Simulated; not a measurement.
# PtSe2 (Sudovikovite, P-3m1): zone-centre modes under pressure

Aim: how do the optical modes of PtSe2 (Sudovikovite, P-3m1) move with volume?

Method: DFT PBEsol+D3(BJ), scalar-relativistic, plane waves, PAW; PAW set soft_1.

Report form: the programs' logs are mostly left out.

The database entry behind the starting cell has ideal inner coordinates that were not refined, so it need not match the best structure at ambient conditions.

### 1. Starting point

It takes space group P-3m1 (No. 164, trigonal). The conventional cell has a = 3.724 Å, b = 3.724 Å, c = 5.062 Å, α = 90.00°, β = 90.00°, γ = 120.00°. Se has 3 Pt at 2.49 Å nearest. Nearest to Pt lie 6 Se at 2.49 Å. Farther neighbours and most contacts between anions are not listed.

### 2. Relaxation

Harmonic phonons are second derivatives at a point where the forces vanish, and they are wanted at zero stress, so atoms and cell are relaxed first.

The input, input.yaml:

```yaml
crystal:
  lattice:
    - [3.724, 0.0, 0.0]
    - [-1.862, 3.2250786037, 0.0]
    - [0.0, 0.0, 5.062]
  atoms:
    - { symbol: Se, position: [0.33333333, 0.66666667, 0.25] }
    - { symbol: Se, position: [0.66666667, 0.33333333, 0.75] }
    - { symbol: Pt, position: [0.0, 0.0, 0.0] }
kpoints:
  mp_grid: { grid: [15, 15, 8] }
hamiltonian:
  xc: pbesol
  dispersion: d3bj
  pseudopotentials: { kind: paw, paw: { folder: soft_1 }, xc_functional: pbe }
scf:
  occupations: { method: gaussian, width: 0.1 }
output:
  forces: true
  stress: true
  eigenvalues: true
relax:
  adjacent_minimum: "off"
  f_tol: 0.005
  max_steps: 80
  cell: { stress_tol: 0.05 }
```

Command:

```
dft run input.yaml --threads 4 --pin off --max-ram 10240MiB --backend cpu --events-out ev --progress --plain --runs-dir out
```

It took 38 s on 4 threads of Arm Neoverse V1, shared host; peak memory 0.58 GiB; 2.4 min of CPU time.

The steps of the relaxation:

```csv
step,energy less that of the first step (eV),largest force component (eV/Å),pressure (GPa),volume (Å³)
1,0.0000,0.3133,-1.36,60.80
2,-0.0605,0.2503,0.52,56.18
3,-0.0899,0.1422,-0.38,56.32
4,-0.0908,0.1206,1.70,55.65
5,-0.0952,0.0112,0.03,56.00
6,-0.0952,0.0017,0.01,56.05
7*,-0.0941,0.0015,0.01,56.05
```

Relaxation steps marked * repeat the geometry before them on a plane-wave basis chosen anew for their cell, so energy and pressure can jump there.

The run keeps the 12 symmetry operations that it works with, so distortions that break them were not tested.

```csv
"conventional cell, symmetrised",before,after,change
a (Å),3.724,3.739,+0.4 %
b (Å),3.724,3.739,+0.4 %
c (Å),5.062,4.630,-8.5 %
volume (Å³/atom),20.27,18.68,-7.8 %
```

The atoms that moved most (Å, as changes of fractional coordinates times the final cell):

```csv
atom,dx,dy,dz,length
Se2,0.000,0.000,-0.103,0.103
Se1,0.000,0.000,0.103,0.103
```

The relaxed structure:

```xyz
3
Lattice="3.7389 0.0000 0.0000 -1.8694 3.2380 0.0000 0.0000 0.0000 4.6297" Properties=species:S:1:pos:R:3 pbc="T T T"
Se    0.0000    2.1586    1.2600
Se    1.8694    1.0793    3.3697
Pt    0.0000    0.0000    0.0000
```

This step gave:

```
pressure          : 0.01070 GPa
volume per atom   : 18.68 Å³
gap on the k-mesh : 0 eV
```

In this step the volume went from 20.27 to 18.68 Å³/atom.

### 3. Tight relaxation

Phonons need small forces and stress, so the relaxation is finished with tight tolerances on 15×15×8 k points.

input.yaml, the sections that differ from step 2:

```yaml
crystal:
  lattice:
    - [3.7388646985, 0.0, 0.0]
    - [-1.8694323492, 3.2379518102, 0.0]
    - [0.0, 0.0, 4.6296709952]
  atoms:
    - { symbol: Se, position: [0.3333333333, 0.6666666667, 0.2721511859] }
    - { symbol: Se, position: [0.6666666667, 0.3333333333, 0.7278488141] }
    - { symbol: Pt, position: [0.0, 0.0, 0.0] }
scf:
  occupations: { method: methfessel_paxton, width: 0.2 }
relax:
  adjacent_minimum: "off"
  f_tol: 0.001
  max_steps: 60
  cell: { stress_tol: 0.01 }
# kpoints, hamiltonian, output: as in step 2
```

Wall time 19 s (4 threads); peak memory 0.56 GiB.

Little changed from the start: no atom moved by 0.005 Å and no cell edge by 0.1 %.

Numbers from this step:

```
pressure        : 5.81e-4 GPa
volume per atom : 18.69 Å³
```

The largest force component left is 0.054 meV/Å and the pressure is 0.001 GPa, within the tolerances set. The cell now holds 18.69 Å³/atom.

### 4. Modes at rest

Phonons follow from the second derivative of the energy, found here by linear response.

The modes at rest are the reference of the series.

input.yaml, the sections that differ from step 3:

```yaml
crystal:
  lattice:
    - [3.7390893423, 0.0, 0.0]
    - [-1.8695446711, 3.2381463575, 0.0]
    - [0.0, 0.0, 4.6300996147]
  atoms:
    - { symbol: Se, position: [0.3333333333, 0.6666666667, 0.2720632218] }
    - { symbol: Se, position: [0.6666666667, 0.3333333333, 0.7279367782] }
    - { symbol: Pt, position: [0.0, 0.0, 0.0] }
output:
  eigenvalues: true
phonons:
  method: dfpt
# kpoints, hamiltonian, scf: as in step 3
# relax: removed
```

Elapsed: 1.9 min, on 4 threads; peak memory 2.6 GiB.

Numbers from this step:

```yaml
sum_rule_residual_before_enforcement: 7.13e-5 eV/Å²
point_group: -3m
highest_optical_mode_at_the_zone_centre_no_lo_to_term: 222.4 cm⁻¹
lowest_optical_zone_centre_mode: 167.3 cm⁻¹
```

Patterns of degenerate modes are one choice out of their space. Modes at Γ, with each element's share of the kinetic energy:

```csv
mode,frequency (cm⁻¹),symmetry,Se %,Pt %
1,0.0,acoustic,45,55
2,0.0,acoustic,45,55
3,0.0,acoustic,45,55
4,167.3,Eg,100,0
5,167.3,Eg,100,0
6,217.1,A1g,100,0
7,222.1,A2u,55,45
8,222.4,Eu,55,45
9,222.4,Eu,55,45
```

Displacements in mode 4 (167.3 cm⁻¹), the largest set to 1:
```
Se1  0.00 -1.00  0.00
Se2  0.00  1.00  0.00
Pt3  0.00  0.00  0.00
```

Displacements in mode 8 (222.4 cm⁻¹), the largest set to 1:
```
Se1  0.05 -1.00  0.00
Se2  0.05 -1.00  0.00
Pt3 -0.04  0.81  0.00
```

Before it was imposed, the acoustic sum rule was missed by 7.1e-5 eV/Å². Small misses are needed for a sound result but don't prove that mesh and cutoff are converged. The lowest optical mode is real, 167 cm⁻¹.

### 5. Relaxation of a member: 1.06 times the volume at rest

The cell is set to 1.06 times the volume at rest, and shape and atoms relax at that volume.

input.yaml, the sections that differ from step 4:

```yaml
crystal:
  lattice:
    - [3.7796893241, 0.0, 0.0]
    - [-1.889844662, 3.2733069731, 0.0]
    - [0.0, 0.0, 4.8030341757]
  atoms:
    - { symbol: Se, position: [0.3333333333, 0.6666666667, 0.2651092455] }
    - { symbol: Se, position: [0.6666666667, 0.3333333333, 0.7348907545] }
    - { symbol: Pt, position: [0.0, 0.0, 0.0] }
output:
  forces: true
  stress: true
  eigenvalues: true
relax:
  adjacent_minimum: "off"
  f_tol: 0.001
  max_steps: 60
  cell: { stress_tol: 0.01, fix: [volume] }
# kpoints, hamiltonian, scf: as in step 4
# phonons: removed
```

Elapsed: 23 s, on 4 threads; peak memory 0.58 GiB; 90 s of CPU time.

Step by step:

```csv
step,energy less that of the first step (eV),largest force component (eV/Å),pressure (GPa),volume (Å³)
1,0.0000,0.1957,-5.08,59.42
2,-0.0022,0.1852,-2.81,59.42
3,-0.0051,0.0009,-3.67,59.42
4,-0.0051,0.0003,-3.63,59.42
5*,-0.0051,0.0002,-3.63,59.42
```

Relaxation steps marked * repeat the geometry before them on a plane-wave basis chosen anew for their cell, so energy and pressure can jump there.

Forces are held to the 12 operations that the run works with; a distortion that breaks them can't arise in this run.

```csv
"conventional cell, symmetrised",before,after,change
a (Å),3.780,3.761,-0.5 %
b (Å),3.780,3.761,-0.5 %
c (Å),4.803,4.850,+1.0 %
volume (Å³/atom),19.81,19.81,+0.0 %
```

The atoms that moved most (Å, as changes of fractional coordinates times the final cell):

```csv
atom,dx,dy,dz,length
Se2,0.000,0.000,0.018,0.018
Se1,0.000,0.000,-0.018,0.018
```

Final coordinates:

```xyz
3
Lattice="3.7614 0.0000 0.0000 -1.8807 3.2575 0.0000 0.0000 0.0000 4.8499" Properties=species:S:1:pos:R:3 pbc="T T T"
Se    0.0000    2.1716    1.2674
Se    1.8807    1.0858    3.5825
Pt    0.0000    0.0000    0.0000
```

This step gave:

```yaml
pressure: -3.634 GPa
volume_per_atom: 19.81 Å³
```

The largest force component left is 0.22 meV/Å, at a pressure of -3.63 GPa.

### 6. Modes of this member: 1.06 times the volume at rest

The zone-centre modes follow for 1.06 times the volume at rest.

input.yaml, the sections that differ from step 5:

```yaml
crystal:
  lattice:
    - [3.7613814349, 0.0, 0.0]
    - [-1.8806907174, 3.257451876, 0.0]
    - [0.0, 0.0, 4.8499038801]
  atoms:
    - { symbol: Se, position: [0.3333333333, 0.6666666667, 0.2613332273] }
    - { symbol: Se, position: [0.6666666667, 0.3333333333, 0.7386667727] }
    - { symbol: Pt, position: [0.0, 0.0, 0.0] }
output:
  eigenvalues: true
phonons:
  method: dfpt
# kpoints, hamiltonian, scf: as in step 5
# relax: removed
```

Wall time 2 min (4 threads); peak memory 2.7 GiB; 7.4 min of CPU time.

Numbers from this step:

```yaml
sum_rule_residual_before_enforcement: 9.77e-5 eV/Å²
highest_optical_mode_at_the_zone_centre_no_lo_to_term: 217.8 cm⁻¹
lowest_optical_zone_centre_mode: 163.1 cm⁻¹
```

Patterns of degenerate modes are one choice out of their space. Modes at Γ, with each element's share of the kinetic energy:

```csv
mode,frequency (cm⁻¹),symmetry,Se %,Pt %
1,0.0,acoustic,45,55
2,0.0,acoustic,45,55
3,0.0,acoustic,45,55
4,163.1,Eg,100,0
5,163.1,Eg,100,0
6,202.5,A1g,100,0
7,213.2,Eu,55,45
8,213.2,Eu,55,45
9,217.8,A2u,55,45
```

Displacements in mode 4 (163.1 cm⁻¹), the largest set to 1:
```
Se1  0.00  1.00  0.00
Se2  0.00 -1.00  0.00
Pt3  0.00  0.00  0.00
```

Displacements in mode 6 (202.5 cm⁻¹), the largest set to 1:
```
Se1  0.00  0.00  1.00
Se2  0.00  0.00 -1.00
Pt3  0.00  0.00  0.00
```

The lowest optical mode is real, 163 cm⁻¹, and the highest lies at 217.8 cm⁻¹.

Between step 4 and this run (volume ratio 1.06) the value for the highest optical mode at the zone centre (no LO-TO term) moves from 222 cm⁻¹ to 218 cm⁻¹ (-2 %).

### 7. A member of the series: 0.9 times the volume at rest

The cell is set to 0.9 times the volume at rest, and shape and atoms relax at that volume.

input.yaml, the sections that differ from step 6:

```yaml
crystal:
  lattice:
    - [3.6618917023, 0.0, 0.0]
    - [-1.8309458512, 3.17129124, 0.0]
    - [0.0, 0.0, 4.344637401]
  atoms:
    - { symbol: Se, position: [0.3333333333, 0.6666666667, 0.2840193814] }
    - { symbol: Se, position: [0.6666666667, 0.3333333333, 0.7159806186] }
    - { symbol: Pt, position: [0.0, 0.0, 0.0] }
output:
  forces: true
  stress: true
  eigenvalues: true
relax:
  adjacent_minimum: "off"
  f_tol: 0.001
  max_steps: 60
  cell: { stress_tol: 0.01, fix: [volume] }
# kpoints, hamiltonian, scf: as in step 6
# phonons: removed
```

Run time: 21 s. Hardware: 4 threads; peak memory 0.54 GiB; 79 s of CPU time.

The steps of the relaxation:

```csv
step,energy less that of the first step (eV),largest force component (eV/Å),pressure (GPa),volume (Å³)
1,0.0000,0.2330,13.90,50.45
2,-0.0025,0.1525,12.16,50.45
3,-0.0039,0.0001,12.76,50.45
4,-0.0039,0.0001,12.77,50.45
5*,-0.0040,0.0001,12.77,50.45
```

Relaxation steps marked * repeat the geometry before them on a plane-wave basis chosen anew for their cell, so energy and pressure can jump there.

The run keeps the 12 symmetry operations that it works with, so distortions that break them were not tested.

```csv
"conventional cell, symmetrised",before,after,change
a (Å),3.662,3.673,+0.3 %
b (Å),3.662,3.673,+0.3 %
c (Å),4.345,4.317,-0.6 %
volume (Å³/atom),16.82,16.82,-0.0 %
```

The atoms that moved most (Å, as changes of fractional coordinates times the final cell):

```csv
atom,dx,dy,dz,length
Se2,0.000,0.000,-0.012,0.012
Se1,0.000,0.000,0.012,0.012
```

Final coordinates:

```xyz
3
Lattice="3.6734 0.0000 0.0000 -1.8367 3.1812 0.0000 0.0000 0.0000 4.3175" Properties=species:S:1:pos:R:3 pbc="T T T"
Se    0.0000    2.1208    1.2381
Se    1.8367    1.0604    3.0794
Pt    0.0000    0.0000    0.0000
```

Numbers from this step:

- pressure: 12.77 GPa
- volume per atom: 16.82 Å³

The largest force component left is 0.064 meV/Å, at a pressure of 12.77 GPa.

### 8. Modes of this member: 0.9 times the volume at rest

The zone-centre modes follow for 0.9 times the volume at rest.

input.yaml, the sections that differ from step 7:

```yaml
crystal:
  lattice:
    - [3.6733863318, 0.0, 0.0]
    - [-1.8366931659, 3.1812458812, 0.0]
    - [0.0, 0.0, 4.3174897734]
  atoms:
    - { symbol: Se, position: [0.3333333333, 0.6666666667, 0.2867723683] }
    - { symbol: Se, position: [0.6666666667, 0.3333333333, 0.7132276317] }
    - { symbol: Pt, position: [0.0, 0.0, 0.0] }
output:
  eigenvalues: true
phonons:
  method: dfpt
# kpoints, hamiltonian, scf: as in step 7
# relax: removed
```

The job ended after 1.7 min (4 threads; peak memory 2.4 GiB; 6.5 min of CPU time).

Numbers from this step:

```
sum-rule residual before enforcement                    : 2.90e-5 eV/Å²
highest optical mode at the zone centre (no LO-TO term) : 248.1 cm⁻¹
lowest optical zone-centre mode                         : 183.8 cm⁻¹
```

Patterns of degenerate modes are one choice out of their space. Modes at Γ, with each element's share of the kinetic energy:

```csv
mode,frequency (cm⁻¹),symmetry,Se %,Pt %
1,0.0,acoustic,45,55
2,0.0,acoustic,45,55
3,0.0,acoustic,45,55
4,183.8,Eg,100,0
5,183.8,Eg,100,0
6,237.6,A2u,55,45
7,246.7,A1g,100,0
8,248.1,Eu,55,45
9,248.1,Eu,55,45
```

The lowest optical mode is real, 184 cm⁻¹, and the highest lies at 248.1 cm⁻¹.

Between step 4 and this run (volume ratio 0.9) the value for the highest optical mode at the zone centre (no LO-TO term) moves from 222 cm⁻¹ to 248 cm⁻¹ (+12 %).

### 9. The series together

The members are set side by side, also those not shown above.

Each row is one cell with its response, relaxed at fixed volume as far as symmetry leaves anything free; energies are extrapolated to zero smearing, and E0 is that at rest; shape and atoms are relaxed in each cell where symmetry leaves them free; all runs use 15×15×8 k points and Methfessel-Paxton smearing of 0.2 eV. State of the crystal along the series:

```csv
volume ratio,V (Å³/atom),pressure (GPa),E - E0 (meV/atom),first cell vector (Å),third cell vector (Å)
0.9,16.82,12.77,65.29,3.673,4.317
0.92,17.19,9.43,39.51,3.689,4.377
0.94,17.57,6.533,20.96,3.703,4.437
0.96,17.94,4.005,8.744,3.716,4.5
0.98,18.31,1.829,2.04,3.728,4.564
0.99,18.5,0.8717,0.4885,3.734,4.596
1,18.69,5.81e-4,0,3.739,4.63
1.02,19.06,-1.503,1.829,3.748,4.7
1.04,19.43,-2.708,6.812,3.756,4.773
1.06,19.81,-3.634,14.27,3.761,4.85
```

Each mode is tracked from rest by its pattern, and modes that stay within 0.3 cm⁻¹ of each other stand once; shape and atoms are relaxed in each cell where symmetry leaves them free; all runs use 15×15×8 k points and Methfessel-Paxton smearing of 0.2 eV. Optical modes along the series:

```csv
V (Å³/atom),mode 4 Eg (cm⁻¹),mode 6 A1g (cm⁻¹),mode 7 to A2u (cm⁻¹),mode 8 (cm⁻¹)
16.82,183.8,246.7,237.6,248.1
17.19,179.3,239,233.7,242.2
17.57,176.6,234.1,230.2,236.7
17.94,173.8,229.3,227.1,231.5
18.31,170.4,223.2,224.4,226.7
18.5,168.8,220,223.2,224.5
18.69,167.3,217.1,222.1,222.4
19.06,165.1,211.7,220.2,218.7
19.43,163.8,206.8,218.8,215.6
19.81,163.1,202.5,217.8,213.2
```

From cubic fits (parabolas where under five rows exist) of ln ω and P against ln V through the rows within about 4 % of rest: γ = −d ln ω / d ln V and dω/dP = γ ω / B. Slopes at rest:

```csv
mode,fitted frequency at rest (cm⁻¹),Grüneisen parameter γ,dω/dP (cm⁻¹/GPa)
mode 4 Eg,167.4,0.8,1.62
mode 6 A1g,217.1,1.33,3.48
mode 7 to A2u,222.1,0.47,1.25
mode 8,222.4,0.9,2.41
```

### 10. Outcome

| Property | Result |
| --- | --- |
| members | 10 |
| highest optical mode at the zone centre (no LO-TO term), at rest | 222.4 cm⁻¹ |
| bulk modulus at rest | 83.1 GPa |
| mode 4 Eg, γ | 0.80 |
| mode 6 A1g, γ | 1.33 |
| mode 7 to A2u, γ | 0.47 |
| mode 8, γ | 0.90 |

In words: The series spans -3.6 to 12.8 GPa, and the slope at rest gives a bulk modulus of 83 GPa. Among the modes in the table of slopes γ runs from 0.47 (mode 7 to A2u) to 1.33 (mode 6 A1g). One k mesh and one cutoff serve the ground states and modes of all volumes. These are harmonic frequencies at zero temperature: anharmonic shifts, linewidths and thermal expansion are left out. Spin-orbit coupling is left out, which can matter for the heavy elements here. With no gap, or one that is small against the smearing, the frequencies hang on the k mesh and the smearing, most of all near Kohn anomalies. A semilocal functional can close a gap that the real compound would have, so the metallic treatment may be an artefact of the level. In the phonons the program holds the C6 weights of the dispersion term fixed, leaving out their change with coordination. The PAW files were made for PBE; the program adapts parts of them to the functional of the run, but their partial waves stay those of PBE, an approximation that was not tested in this session. Only the zone centre was solved, so an instability at another wavevector cannot show here.

[Logs are printed without paths, hosts, clocks, repeated set-up lines and the standing remarks that a program may print on its own settings, such as how far it seeks lower states.]

[Hosts, paths, dates, database ids (printed as entryN), source tags and the programs' standing remarks are cut or masked in the printed files.]
